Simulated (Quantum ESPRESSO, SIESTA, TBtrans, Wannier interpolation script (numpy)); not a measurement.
# Ballistic conductance of molybdenum normal to (100) and the resistance of a 6 nm via

## Problem

A via is a short metal plug joining two wiring levels of a chip. Once it is much shorter than the distance electrons travel between collisions, cleaner metal hardly lowers its resistance. What remains is set by the number of electron states that can carry current through its cross-section, a property of the Fermi surface.

Consider body-centred cubic molybdenum with the current normal to (100). The density of states and the Drude plasma energy are computed from Wannier-interpolated PBE bands with spin-orbit coupling. The starting structure for one or more of the runs came from the Crystallography Open Database.

| quantity | symbol | value | unit | origin |
| --- | --- | --- | --- | --- |
| density of states at the Fermi level, both spins, per cell, from Wannier-interpolated bands with spin-orbit coupling | $N$ | 0.5809 | states/eV | computed [1] |
| Drude plasma energy | $\hbar\omega_p$ | 8.451 | eV | computed [1] |
| cell volume | $V$ | 15.58 | Å³ | from the cell |
| program of the plane-wave run under the Wannier functions | $\text{code}$ | Quantum ESPRESSO | – | computed [2] |
| area of the surface cell of the reference | $A$ | 19.97 | Å² | from the cell |
| volume per atom of the reference's lead | $V_2$ | 15.78 | Å³ | from the cell |
| diameter of the via | $d$ | 6 | nm | chosen condition |
| mesh of transverse wavevectors and basis of the reference | $\text{mesh}$ | 12×12; DZP | – | computed [3] |

[1] Computed: Wannier interpolation script (numpy) 2, Wannier interpolation of PBE plane-wave DFT on spinors with spin-orbit coupling, PseudoDojo norm-conserving fully relativistic potentials; rigid bands, intrinsic parts.

[2] Computed: Quantum ESPRESSO 7.5, PBE plane-wave DFT on spinors with spin-orbit coupling, PseudoDojo norm-conserving fully relativistic potentials.

[3] Computed: TBtrans 5.4.2, PBE, numerical atomic orbitals (DZP), PseudoDojo norm-conserving files converted to PSML; Hamiltonian of the periodic cell between leads' self-energies.

Constants: $e$ = 1.6022×10⁻¹⁹ C; $\varepsilon_0$ = 8.8542×10⁻¹² F/m; $\hbar$ = 6.5821×10⁻¹⁶ eV s; $G_0$ = 7.7481×10⁻⁵ S.

1. Find the root-mean-square Fermi speed.
2. Derive the ballistic conductance per area and evaluate it.
3. Find the ballistic resistance of a circular via of diameter 6 nm between wide contacts.
4. Find the length at which ohmic resistance equals ballistic resistance, and its relation to the mean free path $\lambda$.
5. Convert the conductance into open channels per spin in the reference's surface cell, and compare with a direct count.

## Fermi speed from the plasma energy

In a cubic metal the Drude plasma frequency obeys

$$\omega_p^2=\frac{e^2 g\langle v^2\rangle}{3\varepsilon_0},$$

where $g$ is the density of states per volume for both spins and the brackets denote an average over the states at the Fermi level. Dividing by the numerical value of $e$ converts states per eV to states per joule:

$$g=\frac{0.5809}{(1.6022\times10^{-19})(15.58\times10^{-30})}=2.327\times10^{47}\ \mathrm{J^{-1}\,m^{-3}}.$$

The plasma frequency is

$$\omega_p=\frac{8.451\ \mathrm{eV}}{6.5821\times10^{-16}\ \mathrm{eV\,s}}=1.284\times10^{16}\ \mathrm{s^{-1}}.$$

With $e^2g=5.974\times10^{9}$ in SI units,

$$v_{rms}=\sqrt{\frac{3\varepsilon_0\omega_p^2}{e^2g}}=\sqrt{\frac{4.379\times10^{21}}{5.974\times10^{9}}}=8.562\times10^{5}\ \mathrm{m/s}.$$

## Counting channels

A state moving forward with velocity $v_z$ carries a current $ev_z$ per length. The one-dimensional density of such states is $1/(hv_z)$, so the velocity cancels and each fully transmitted channel conducts $e^2/h$ per spin.

A cross-section $A$, wide compared with the Fermi wavelength, holds one transverse wavevector per $(2\pi)^2/A$. If $S_\perp$ is the projected area of the right-moving half of the Fermi surface, with overlapping sheets counted separately, then

$$\frac{G}{A}=\frac{2e^2}{h}\frac{S_\perp}{(2\pi)^2}=\frac{e^2g\langle|v_z|\rangle}{2}.$$

The second form follows from writing $g$ as an integral over the Fermi surface weighted by $1/(\hbar|v|)$.

Two approximations now enter. Isotropic velocity directions give $\langle|v_z|\rangle=\langle|v|\rangle/2$, and $\langle|v|\rangle$ is replaced by $v_{rms}$, which cannot be smaller. Hence

$$\frac{G}{A}\approx\frac{e^2gv_{rms}}{4}=\frac{(5.974\times10^{9})(8.562\times10^{5})}{4}=1.28\times10^{15}\ \mathrm{S/m^2}.$$

## Resistance of the via

For a radius of 3 nm,

$$R=\frac{1}{(1.28\times10^{15})\,\pi\,(9.000\times10^{-18})}=27.6\ \Omega.$$

This is the resistance of a perfect via, independent of its length. Scattering inside it or at its interfaces adds to this value.

## From ballistic to ohmic

A conductor of length $L$ and resistivity $\rho$ adds $\rho L/A$ to the ballistic $1/G$. The two terms are equal at

$$L=\frac{1}{(G/A)\,\rho}.$$

For a mean free path that is the same for all states, the product of resistivity and mean free path is

$$\rho_0\lambda=\frac{3}{e^2g\langle|v|\rangle}\approx\frac{3}{(5.974\times10^{9})(8.562\times10^{5})}=5.87\times10^{-16}\ \Omega\,\mathrm{m^2}.$$

Putting $\rho=\rho_0\lambda/\lambda$ into the expression for $L$ cancels the speed and leaves

$$L=\tfrac{4}{3}\lambda.$$

The length in nanometres therefore depends on the purity, temperature and surfaces of the actual via, through $\rho$. To fix the scale, an assumed round resistivity of $10^{-7}\ \Omega\,\mathrm{m}$ gives roughly 8 nm. Transport is predominantly ballistic only well below $L$.

## Channels in the surface cell

The reference cell has an area of 19.97 Å². Since $G_0=2e^2/h$ already includes both spins, the number of channels per spin is

$$M=\frac{(G/A)A}{G_0}=\frac{(1.28\times10^{15})(19.97\times10^{-20})}{7.7481\times10^{-5}}=3.30.$$

The reference counts the open channels of a semi-infinite molybdenum lead directly, using PBE and localised orbitals without spin-orbit coupling. The count is taken at the Fermi level and averaged over transverse wavevectors.

| quantity | by hand | reference | unit | hand value less reference |
| --- | --- | --- | --- | --- |
| channels per spin in the surface cell | 3.30 | 3.32 (a) | – | −0.020 (−0.6 %) |

(a) Full calculation, as in [3].

## What the agreement says about molybdenum

The difference of 0.020 channels is agreement: a channel count converges slowly on a 12×12 transverse mesh. The slightly different atomic volumes of the two calculations alone can shift the comparison by nearly one percent, if the Fermi surface scales with the Brillouin zone.

The simple formula is not accurate to this level in general. Using $v_{rms}$ makes the estimate too high, perhaps by a tenth or two where slow and fast states share the Fermi surface. The assumption of isotropic directions can err the other way. In a cubic crystal

$$\langle|v_z|\rangle\le\sqrt{\langle v_z^2\rangle}=\frac{v_{rms}}{\sqrt3},$$

whereas the estimate uses $v_{rms}/2$. The true conductance can thus exceed the estimate by up to about 15 %.

Molybdenum offers a reason for such an offset. Its Fermi surface includes a hole pocket shaped like a rounded octahedron, with faces normal to the ⟨111⟩ directions. On a flat face of this kind $|v_z|=|v|/\sqrt3$, more than the isotropic average of $|v|/2$. This argues for extra channels normal to (100). That the gain over the whole Fermi surface balances the spread of speeds is a conjecture: the channel count tests only the two effects together.

The agreement therefore supports $G/A$ and the via resistance for this face, within PBE. It does not carry over unchanged to other faces, nor to $\rho_0\lambda$, which contains no projection along the current to offset the speed error and remains a lower bound. For a real via, $L$ is better found from its measured resistivity and $G/A$ than from an estimated mean free path.

Wall times in the study that this comes from, which may hold more runs than are used here, on shared hosts:

| program | run | level | formula | atoms | k-mesh | cutoff | hardware | wall time |
| --- | --- | --- | --- | --- | --- | --- | --- | --- |
| Quantum ESPRESSO's pw.x | SCF | PBE, spin-orbit | Mo | 1 | 8×8×8 | 816.3 eV | 4 MPI ranks of Intel Xeon at 2.50GHz (Skylake/Cascade Lake) | 10 s |
| Quantum ESPRESSO's pw.x | SCF | PBE, spin-orbit | Mo | 1 | 9×9×9 | 925.2 eV | 4 MPI ranks of Intel Xeon at 2.50GHz (Skylake/Cascade Lake) | 18 s |
| Quantum ESPRESSO's pw.x | SCF | PBE, spin-orbit | Mo | 1 | 12×12×12 | 1088.5 eV | 4 MPI ranks of Intel Xeon at 2.50GHz (Skylake/Cascade Lake) | 41 s |
| Quantum ESPRESSO's pw.x | states at fixed density | PBE, spin-orbit | Mo | 1 | 8×8×8 | 1088.5 eV | 4 MPI ranks of Intel Xeon at 2.50GHz (Skylake/Cascade Lake) | 5.7 min |
| Wannier interpolation script | sums over meshes up to 144×144×144 | PBE, spin-orbit | Mo | 1 | 8×8×8 | 1088.5 eV | 4 threads of Intel Xeon at 2.50GHz (Skylake/Cascade Lake) | 2.5 min |

Each time is that of one step. Some steps read the files of earlier runs, which need not all be listed here.
